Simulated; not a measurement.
# From PBE to G0W0: Bi2Te2PbS2 (R-3m)

Aim: the quasiparticle gap of Bi2Te2PbS2 (R-3m), starting from PBE.

Calculated with an electronic-structure code; PBE, then G0W0 on it, plane waves, PAW.

Report form: the programs' logs are mostly left out.

In doubt: masses and optical values from hybrid runs of this build are listed as unsure (in some of the runs), which bears on the screening that GW takes from such a start.

### Step 1. Starting point

It takes space group R-3m (No. 166, trigonal). The conventional cell has a = 4.270 Å, b = 4.270 Å, c = 40.413 Å, α = 90.00°, β = 90.00°, γ = 120.00°. Nearest to Bi lie 3 S at 3.02 Å and 3 Te at 3.04 Å. Nearest to Te lie 3 Bi at 3.04 Å. Pb has 6 S at 2.99 Å nearest. S has 3 Pb at 2.99 Å and 3 Bi at 3.02 Å nearest. Farther neighbours and most contacts between anions are not listed.

Structure file:

```cif
data_structure
_symmetry_space_group_name_H-M 'P 1'
_symmetry_Int_Tables_number 1
_cell_length_a 13.6947
_cell_length_b 13.6947
_cell_length_c 13.6947
_cell_angle_alpha 17.938
_cell_angle_beta 17.938
_cell_angle_gamma 17.938
_cell_volume 212.72
loop_
_atom_site_label
_atom_site_type_symbol
_atom_site_fract_x
_atom_site_fract_y
_atom_site_fract_z
_atom_site_occupancy
Bi1 Bi 0.58139 0.58139 0.58139 1
Bi2 Bi 0.41861 0.41861 0.41861 1
Te3 Te 0.87066 0.87066 0.87066 1
Te4 Te 0.12934 0.12934 0.12934 1
Pb5 Pb 0.00000 0.00000 0.00000 1
S6 S 0.29134 0.29134 0.29134 1
S7 S 0.70866 0.70866 0.70866 1
```

The cell and positions come from the Crystallography Open Database and are kept as given unless a step says otherwise. Spin-orbit coupling is left out unless a step names it. The default PAW set here is soft_2. Its files were made with PBE.

### Step 2. The PBE band structure

Levels along a band path and on the mesh show where this functional puts the band edges.

This step: DFT, PBE, plane waves, PAW.

File input.yaml:

```yaml
crystal:
  lattice:
    - [2.13505, 1.2326716922, 13.4709566667]
    - [-2.13505, 1.2326716922, 13.4709566667]
    - [0.0, -2.4653433845, 13.4709566667]
  atoms:
    - { symbol: Bi, position: [0.58139, 0.58139, 0.58139] }
    - { symbol: Bi, position: [0.41861, 0.41861, 0.41861] }
    - { symbol: Te, position: [0.87066, 0.87066, 0.87066] }
    - { symbol: Te, position: [0.12934, 0.12934, 0.12934] }
    - { symbol: Pb, position: [0.0, 0.0, 0.0] }
    - { symbol: S, position: [0.29134, 0.29134, 0.29134] }
    - { symbol: S, position: [0.70866, 0.70866, 0.70866] }
kpoints:
  mp_grid: { grid: [6, 6, 6] }
  band_path:
    path:
      - [[0.0, 0.0, 0.0], [0.5, 0.5, 0.5], [0.82775112, 0.17224888, 0.5]]
      - [[0.5, -0.17224888, 0.17224888], [0.5, 0.0, 0.0], [0.0, 0.0, 0.0], [0.33612444, -0.33612444, 0.0]]
      - [[0.66387556, 0.0, 0.33612444], [0.5, 0.0, 0.5], [0.0, 0.0, 0.0]]
    npoints: 10
hamiltonian:
  xc: pbe
scf:
  occupations: { method: fermi_dirac, width: 0.02 }
  n_extra_bands: 6
output:
  eigenvalues: true
  forces: true
  stress: true
  write_density: true
  write_potential: true
  elf: true
  volumetric_format: npy
```

Run with:

```sh
dft run input.yaml --threads 3 --pin off --max-ram 64512MiB --backend cuda --events-out ev --progress --plain --runs-dir out --devices 1 --max-vram 24GiB  # rebuilt from the run's record
```

The job ended after 4.6 s (1 × NVIDIA H100 80GB HBM3 (shared by 3 runs) with 3 threads of AMD EPYC 7R13 (Zen 3), shared host; peak memory 1.2 GiB; 5.3 s of CPU time).

Numbers from this step:

- pressure: 0.9700 GPa
- filled bands: 44
- gap: 0.3348 eV
- valence top at: T
- conduction bottom at: T
- least direct gap: 0.3348 eV

Over mesh and path the gap is 0.335 eV, direct, at k = (0.500, 0.500, 0.500).

Electronic bands along the path, in eV, zero at the top of the highest nominally filled band:

| point | band 41 | band 42 | band 43 | band 44 | band 45 | band 46 | band 47 | band 48 |
| --- | --- | --- | --- | --- | --- | --- | --- | --- |
| Γ | -0.88 | -0.88 | -0.87 | -0.43 | 0.81 | 1.29 | 1.59 | 1.59 |
| halfway | -1.03 | -0.85 | -0.85 | -0.23 | 0.59 | 1.43 | 1.45 | 1.45 |
| T | -1.05 | -0.82 | -0.82 | 0.00 | 0.33 | 1.38 | 1.38 | 1.53 |
| halfway | -1.42 | -1.21 | -0.99 | -0.59 | 1.52 | 2.04 | 2.11 | 2.52 |
| H2 | -1.95 | -1.31 | -0.99 | -0.73 | 1.75 | 1.83 | 2.53 | 3.07 |
| jump to H0 | -1.95 | -1.31 | -0.99 | -0.73 | 1.75 | 1.83 | 2.53 | 3.07 |
| halfway | -1.91 | -1.31 | -0.92 | -0.54 | 1.25 | 1.81 | 2.12 | 3.04 |
| L | -1.54 | -1.48 | -1.41 | -0.81 | 1.34 | 1.84 | 2.05 | 2.34 |
| halfway | -1.36 | -1.16 | -0.86 | -0.55 | 1.31 | 1.64 | 2.00 | 2.52 |
| Γ | -0.88 | -0.88 | -0.87 | -0.43 | 0.81 | 1.29 | 1.59 | 1.59 |
| halfway | -1.09 | -1.06 | -0.85 | -0.58 | 1.45 | 1.76 | 2.05 | 2.26 |
| S0 | -1.81 | -1.45 | -0.93 | -0.76 | 1.77 | 1.81 | 2.72 | 2.80 |
| jump to S2 | -1.81 | -1.45 | -0.93 | -0.76 | 1.77 | 1.81 | 2.72 | 2.80 |
| halfway | -1.89 | -1.46 | -1.11 | -0.87 | 1.88 | 2.19 | 2.30 | 2.49 |
| F | -1.92 | -1.66 | -1.17 | -0.56 | 0.90 | 1.86 | 2.37 | 2.67 |
| halfway | -1.23 | -1.16 | -0.98 | -0.64 | 1.37 | 1.71 | 2.23 | 2.32 |
| Γ | -0.88 | -0.88 | -0.87 | -0.43 | 0.81 | 1.29 | 1.59 | 1.59 |

ELF in the ac plane of the conventional cell at fractional y = 0.000, with atoms of Bi and Te and Pb and S within 0.2 Å of it. It is the smooth field of the valence electrons, not physical close to the nuclei.

Values, 24 rows by 14 columns, each cell a mean:
```
0.23 0.25 0.28 0.26 0.26 0.31 0.38 0.40 0.35 0.28 0.25 0.27 0.27 0.23
0.07 0.07 0.09 0.14 0.22 0.31 0.36 0.38 0.34 0.27 0.18 0.11 0.08 0.07
0.33 0.37 0.45 0.49 0.46 0.35 0.25 0.23 0.29 0.41 0.48 0.48 0.41 0.34
0.37 0.42 0.51 0.53 0.46 0.27 0.11 0.08 0.17 0.37 0.50 0.53 0.47 0.39
0.10 0.10 0.13 0.23 0.38 0.50 0.57 0.58 0.55 0.46 0.31 0.17 0.10 0.09
0.06 0.07 0.11 0.20 0.33 0.43 0.48 0.49 0.46 0.39 0.27 0.15 0.08 0.06
0.53 0.62 0.65 0.54 0.36 0.23 0.19 0.19 0.20 0.28 0.45 0.60 0.65 0.56
0.56 0.60 0.58 0.46 0.31 0.21 0.19 0.19 0.19 0.24 0.38 0.53 0.61 0.58
0.05 0.05 0.06 0.12 0.22 0.32 0.38 0.39 0.35 0.28 0.17 0.09 0.05 0.05
0.31 0.31 0.34 0.31 0.27 0.28 0.33 0.35 0.31 0.28 0.29 0.33 0.33 0.30
0.26 0.28 0.34 0.37 0.41 0.43 0.43 0.43 0.43 0.42 0.39 0.35 0.31 0.26
0.04 0.05 0.11 0.22 0.34 0.42 0.45 0.46 0.45 0.40 0.29 0.16 0.07 0.04
0.05 0.07 0.13 0.25 0.40 0.48 0.51 0.51 0.50 0.45 0.33 0.20 0.10 0.06
0.27 0.27 0.35 0.37 0.38 0.38 0.38 0.38 0.38 0.39 0.38 0.37 0.32 0.26
0.30 0.31 0.32 0.29 0.28 0.32 0.39 0.40 0.36 0.29 0.27 0.30 0.32 0.30
0.06 0.06 0.07 0.11 0.20 0.29 0.34 0.35 0.32 0.25 0.16 0.09 0.06 0.06
0.54 0.63 0.65 0.53 0.35 0.21 0.17 0.17 0.18 0.27 0.44 0.60 0.66 0.58
0.54 0.59 0.58 0.47 0.33 0.23 0.22 0.22 0.22 0.26 0.39 0.53 0.60 0.57
0.04 0.05 0.11 0.22 0.36 0.46 0.51 0.52 0.49 0.42 0.30 0.17 0.08 0.04
0.15 0.14 0.14 0.21 0.34 0.45 0.52 0.53 0.49 0.40 0.28 0.18 0.14 0.15
0.32 0.38 0.50 0.56 0.51 0.31 0.11 0.07 0.19 0.41 0.55 0.55 0.44 0.33
0.35 0.38 0.44 0.46 0.42 0.33 0.26 0.25 0.28 0.37 0.44 0.45 0.41 0.36
0.06 0.06 0.08 0.13 0.23 0.34 0.40 0.41 0.38 0.29 0.19 0.10 0.06 0.06
0.22 0.25 0.30 0.28 0.25 0.27 0.33 0.34 0.30 0.26 0.26 0.30 0.28 0.23
```
Columns run along a (4.3 Å), rows up along c (40.4 Å), edges of the conventional cell, whose origin can differ from the input's. Atoms in or near the plane, at fractional coordinates: Bi at (0.00, 0.58), Bi at (0.00, 0.42), Te at (0.00, 0.87), Te at (0.00, 0.13), Pb at (0.00, 0.00), S at (0.00, 0.29), S at (0.00, 0.71).

Valence density in the ac plane of the conventional cell at fractional y = 0.000, with atoms of Bi and Te and Pb and S within 0.2 Å of it. It is the smooth field of the valence electrons, not physical close to the nuclei.

Ten steps, logarithmic in the rise over the least value, from '0' (0.02 × 1e0 e/Å³) to '9' (6.82 × 1e0 e/Å³), each cell a mean:
```
76532122222467
00011223221000
87532222223468
98532100012479
00011222211000
00012233321100
44432111122444
44432122122344
00001223221000
87532111122467
87532222223467
00001122211000
00011222211000
87642222223578
76532222222467
00001223221000
44432111122444
44432222222344
00012233321100
00001222211000
98642100013479
76432222222357
00011223221000
87532111122468
```
Columns run along a (4.3 Å), rows up along c (40.4 Å), edges of the conventional cell, whose origin can differ from the input's. Atoms in or near the plane, at fractional coordinates: Bi at (0.00, 0.58), Bi at (0.00, 0.42), Te at (0.00, 0.87), Te at (0.00, 0.13), Pb at (0.00, 0.00), S at (0.00, 0.29), S at (0.00, 0.71).

### Step 3. One-shot GW

G0W0 replaces the xc potential by a self-energy built once from the orbitals of the start. Levels are corrected in the window of bands that the input names, at points of the mesh.

This step: G0W0 on PBE, plane waves, PAW.

input.yaml, the sections that differ from step 2:

```yaml
kpoints:
  mp_grid: { grid: [4, 4, 4] }
scf:
  occupations: { method: fixed }
gw:
  n_empty_bands: 1265
  ecut_chi: 190.0
  qp_bands: [v2, c2]
  qp_kpoints: band_edges
  screening: { model: contour_deformation }
# crystal, hamiltonian: as in step 2
# output: removed
```

Elapsed: 3.5 min, on 1 × NVIDIA H100 80GB HBM3 (shared by 3 runs) with 3 threads; peak memory 6 GiB; 6.7 min of CPU time.

Numbers from this step:

- bands summed: 1309
- RPA ε∞ on this mesh (eigenvalues): 20.11, 20.11, 30.37
- plane waves in the screening matrix: 1273
- q-points in the mesh: 64
- G0W0 gap over the corrected points: 0.6349 eV
- k of the valence top: -0.5, -0.5, -0.5
- k of the conduction bottom: -0.5, -0.5, -0.5
- starting gap on the mesh: 0.3359 eV
- Z at the valence top: 0.7709
- Z at the conduction bottom: 0.7938
- least direct G0W0 gap over the corrected points: 0.6349 eV

Over 9 of 13 irreducible mesh points the G0W0 gap is 0.635 eV, direct, at k = (-0.500, -0.500, -0.500). The PBE gap of this run on the mesh is 0.336 eV. The two states that bound the G0W0 gap lie that far apart at the start, so the correction of the gap is 0.635 − 0.336 = +0.299 eV. The start of this run differs from the step before in mesh (6×6×6 and 4×4×4).

Labels follow the order of the start: v1 is the top filled band, c1 the lowest empty one; levels that stay degenerate share a row, the window can cut a multiplet, doubted levels are not marked in this list, bands outside the window were not corrected, and the list may be a part of the corrected levels. Levels before and after the correction, in eV, zero at the valence-band top of each column:

|  | conduction bottom | valence top |
| --- | --- | --- |
| Kohn-Sham | 0.34 | 0.00 |
| G0W0 | 0.63 | 0.00 |

|  | level | occupation | energy (eV) |
| --- | --- | --- | --- |
| Kohn-Sham | (-0.5 -0.5 -0.5) v2 | 2 | -0.813 |
| Kohn-Sham | (-0.5 -0.5 -0.5) v1 | 2 | 0.000 |
| Kohn-Sham | (-0.5 -0.5 -0.5) c1 | 0 | 0.336 |
| Kohn-Sham | (-0.5 -0.5 -0.5) c2 | 0 | 1.380 |
| G0W0 | (-0.5 -0.5 -0.5) v2 | 2 | -0.855 |
| G0W0 | (-0.5 -0.5 -0.5) v1 | 2 | 0.000 |
| G0W0 | (-0.5 -0.5 -0.5) c1 | 0 | 0.635 |
| G0W0 | (-0.5 -0.5 -0.5) c2 | 0 | 1.757 |

The parts of the quasiparticle energy for the two states that bound the G0W0 gap, in eV on the run's own scale (QP = start + Σx + Σc − Vxc, with Σc at the quasiparticle energy):

| edge | k | band | start | Σx | Σc | Vxc | Z | QP |
| --- | --- | --- | --- | --- | --- | --- | --- | --- |
| valence top | (-0.500, -0.500, -0.500) | 44 | 8.373 | −15.157 | −0.160 | −14.821 | 0.771 | 7.877 |
| conduction bottom | (-0.500, -0.500, -0.500) | 45 | 8.709 | −9.493 | −2.856 | −12.152 | 0.794 | 8.512 |

### Step 4. Spin-orbit coupling in PBE

This run has two-component orbitals with spin-orbit coupling.

This step: DFT, PBE with spin-orbit coupling, plane waves, PAW.

input.yaml, the sections that differ from step 3:

```yaml
kpoints:
  mp_grid: { grid: [6, 6, 6] }
  band_path:
    path:
      - [0.0, 0.0, 0.0]
      - [0.5, 0.5, 0.5]
      - [0.82775112, 0.17224888, 0.5]
      - [0.5, -0.17224888, 0.17224888]
      - [0.5, 0.0, 0.0]
      - [0.33612444, -0.33612444, 0.0]
      - [0.66387556, 0.0, 0.33612444]
      - [0.5, 0.0, 0.5]
    npoints: 1
scf:
  occupations: { method: fermi_dirac, width: 0.02 }
  n_extra_bands: 12
magnetization:
  noncollinear: true
  spin_orbit: true
output:
  eigenvalues: true
  forces: true
  stress: true
  write_density: true
  write_potential: true
  elf: true
  volumetric_format: npy
# crystal, hamiltonian: as in step 3
# gw: removed
```

Elapsed: 19 s, on 1 × NVIDIA H100 80GB HBM3 (shared by 3 runs) with 3 threads; peak memory 1.7 GiB; 31 s of CPU time.

This step gave:

```yaml
pressure: 1.220 GPa
gap: 0.3315 eV
valence_top_at: T
conduction_bottom_at: T
least_direct_gap: 0.3315 eV
```

Over mesh and listed points the gap is 0.331 eV, direct, at k = (0.500, 0.500, 0.500). PBE+SOC against PBE: 0.331 − 0.335 = −0.004 eV, with the same mesh, set of files (read in its fully relativistic form for the spin-orbit run) and cutoff, and both edges at the same k points. The spin-orbit run sees mesh and listed points alone, so its gap is an upper bound: the coupling can move an edge off these points, and the change over the zone, its sign included where it is small, is not known.

### Step 5. Side by side

Each gap is the least one over the points named; times are wall times on shared hosts, not benchmarks. A G0W0 time includes the run's own self-consistent start. Runs with listed points see these and the mesh alone, so an edge that moves elsewhere is missed. Rows marked * are further runs, not shown as steps, whose inputs differ from the G0W0 step on the same start in the columns given; solver thresholds can differ too. Rows marked ? have an edge level that the program doubts. Symmetry makes (0.500, 0.500, 0.500) and (-0.500, -0.500, -0.500) one point.

| level | mesh | files, cutoff | bands summed, screening | points | gap (eV) | valence top | conduction bottom | least direct gap (eV) | time |
| --- | --- | --- | --- | --- | --- | --- | --- | --- | --- |
| PBE | 6×6×6 | soft_2 PAW, 420 eV | - | mesh and path | 0.335 | (0.500, 0.500, 0.500) | (0.500, 0.500, 0.500) | 0.335 | 4.6 s |
| PBE+SOC | 6×6×6 | soft_2 PAW, 420 eV | - | mesh and listed points | 0.331 | (0.500, 0.500, 0.500) | (0.500, 0.500, 0.500) | 0.331 | 19 s |
| G0W0@PBE* | 4×4×4 | soft_2 PAW, 420 eV | 251, 57 eV | 9 of 13 irreducible mesh points | 0.485 | (-0.500, -0.500, -0.500) | (-0.500, -0.500, -0.500) | 0.485 | 50 s |
| G0W0@PBE*? | 4×4×4 | soft_2 PAW, 420 eV | 631, 114 eV | 9 of 13 irreducible mesh points | 0.584 | (-0.500, -0.500, -0.500) | (-0.500, -0.500, -0.500) | 0.584 | 75 s |
| G0W0@PBE | 4×4×4 | soft_2 PAW, 420 eV | 1309, 190 eV | 9 of 13 irreducible mesh points | 0.635 | (-0.500, -0.500, -0.500) | (-0.500, -0.500, -0.500) | 0.635 | 3.5 min |
| G0W0@PBE* | 4×4×4 | soft_2 PAW, 420 eV | 1309, 190 eV, plasmon pole | 9 of 13 irreducible mesh points | 0.642 | (-0.500, -0.500, -0.500) | (-0.500, -0.500, -0.500) | 0.642 | 8.3 min |

### Step 6. Results

```
PBE gap over mesh and path                        : 0.335 eV, direct, at k = (0.500, 0.500, 0.500)
G0W0@PBE gap over 9 of 13 irreducible mesh points : 0.635 eV, direct, at k = (-0.500, -0.500, -0.500)
PBE+SOC gap over mesh and listed points           : 0.331 eV
GW settings                                       : 4×4×4 mesh, 1265 empty bands, screening to 190 eV
known limits                                      : finite bands, screening cutoff and k mesh; no spin-orbit coupling in G0W0; large ε∞ on the G0W0 mesh
```

In words: Over 9 of 13 irreducible mesh points the G0W0 gap is 0.635 eV, direct, at k = (-0.500, -0.500, -0.500). The PBE gap of this run on the mesh is 0.336 eV. The two states that bound the G0W0 gap lie that far apart at the start, so the correction of the gap is 0.635 − 0.336 = +0.299 eV. The valence state moves by 7.877 − 8.373 = −0.496 eV and the conduction state by 8.512 − 8.709 = −0.197 eV, on the run's own scale; with 251 bands the edge states move by +0.084 and +0.233 eV, so the split between the edges depends on the bands and cutoff. Both edges that PBE shows over mesh and path lie at k points where levels were corrected. Levels at other points were not corrected, so a lower G0W0 gap elsewhere in the zone is not ruled out. From 251 bands and 57 eV to 1309 bands and 190 eV the gap moves by 0.635 − 0.485 = +0.150 eV (rung by rung 0.485, 0.584, 0.635 eV); bands and screening cutoff rise together, so their parts are not told apart. An edge row is in doubt in the run with 631 bands, so no limit is drawn and it is not known. With the plasmon pole model in place of the contour deformation model and all else as in the G0W0@PBE row with 1309 bands, the gap differs by 0.642 − 0.635 = +0.007 eV. G0W0 on other starts in this series, not shown as steps and not all at these settings: 0.821 eV on HSE06 (4×4×4, soft_2 PAW, 1309 bands, 190 eV). PBE+SOC against PBE: 0.331 − 0.335 = −0.004 eV, with the same mesh, set of files (read in its fully relativistic form for the spin-orbit run) and cutoff, and both edges at the same k points. The spin-orbit run sees mesh and listed points alone, so its gap is an upper bound: the coupling can move an edge off these points, and the change over the zone, its sign included where it is small, is not known. What spin-orbit coupling does to the G0W0 levels was not computed, so no sum with the G0W0 gap is formed. The G0W0 runs are scalar-relativistic. The largest eigenvalue of the RPA ε∞ is large: 30 in G0W0@PBE (4×4×4, 1309 bands), 30 in G0W0@PBE (4×4×4, 251 bands), 30 in G0W0@PBE (4×4×4, 631 bands) and 30 in G0W0@PBE (4×4×4, 1309 bands). A perturbation-theory run of this series on PBE, not shown as a step (6×6×6 (response on 1728 points) mesh, soft_2 PAW), gives 16.5 and 21.6 (stated error 0.2), so a mesh with so large a value overstates the long-range screening, which bears on the G0W0 gap by an amount not known here. No pair of G0W0 runs that differ in the mesh alone is shown (4×4×4 is a supercell whose nearest images lie 17 Å apart), so the error from the mesh is not known here. G0W0 is shown with one set of atomic data (soft_2 PAW), so the error from the files is not known here. Failed or unusable runs on PBE in this series, left out of the table: G0W0@PBE (4×4×4 mesh, hard PAW files, 640 eV, 1875 empty bands) reached its time limit after 4.5 min.

[Paths, hosts, dates, memory and timing lines, banners, echoed tables and standing remarks are left out of the program output.]

[Logs are printed without paths, hosts, clocks, repeated set-up lines and the standing remarks that a program may print on its own settings, such as how far it seeks lower states.]

[Runs of the session that timed out or met a known fault of the program may be left out.]

[Cells called generated may have been cut or substituted from an entry of the Crystallography Open Database or the Materials Project.]

[Hosts, paths, dates, database ids (printed as entryN), source tags and the programs' standing remarks are cut or masked in the printed files.]

[Where an RPA ε∞ is given, it is that of the G0W0 mesh and is not shown converged in it. Names of k-points follow the symmetry that the program found, which can be lower than the space group named. Band edges on a path are those of the sampled points; other points can move an edge, and change direct to indirect where valleys lie close.]

[Hybrid gaps are those of their k-mesh and are not shown converged in it.]
